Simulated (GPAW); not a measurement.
An input for GPAW 26.7.0 (Cu3N (Pm-3m)):

```python
import json
import numpy as np
from gpaw.mpi import world
from gpaw.response.g0w0 import G0W0

gw = G0W0('full.gpw',
    filename='gw',
    kpts=[0, 7, 8, 9],
    bands=(17, 21),
    ecut=105,
    nbands=134,
    integrate_gamma='WS',
    ppa=True)
gw.calculate()
res = {mode: {k: v for k, v in r.items() if k != 'sigma_eskwn'}
       for mode, r in gw.all_results.items()}

if world.rank == 0:
    with open('result.json', 'w') as f:
        json.dump(res, f, default=lambda x: x.tolist())
```

The database entry behind the starting cell differs from later determinations by our own check (0.1 to 0.3 % short, probably kX units), so it need not match the best structure at ambient conditions.

```sh
mpirun -n 4 gpaw python run.py
```

The stored states that it reads are on a 4×4×4 mesh. It takes space group Pm-3m (No. 221, cubic). The conventional cell has a = 3.807 Å, b = 3.807 Å, c = 3.807 Å, α = 90.00°, β = 90.00°, γ = 90.00°. Nearest to Cu lie 2 N at 1.90 Å. N has 6 Cu at 1.90 Å nearest. Farther neighbours and most contacts between anions are not listed.

Q: How long will it take on 4 MPI ranks of Intel Xeon Platinum 8559C (Emerald Rapids), shared host, and how much memory?

It took 54 s; on shared hardware allow 27 s to 1.8 min. Peak host memory was 1.6 GiB.

The screening grows as filled bands × empty bands × pairs of k points, times the square of the screening basis for the matrix.

[Paths, hosts, dates, memory and timing lines, banners, echoed tables and standing remarks are left out of the program output.]

[Logs are printed without paths, hosts, clocks, repeated set-up lines and the standing remarks that a program may print on its own settings, such as how far it seeks lower states.]

[Runs of the session that timed out or met a known fault of the program may be left out.]

[Hosts, paths, dates, database ids (printed as entryN), source tags and the programs' standing remarks are cut or masked in the printed files.]
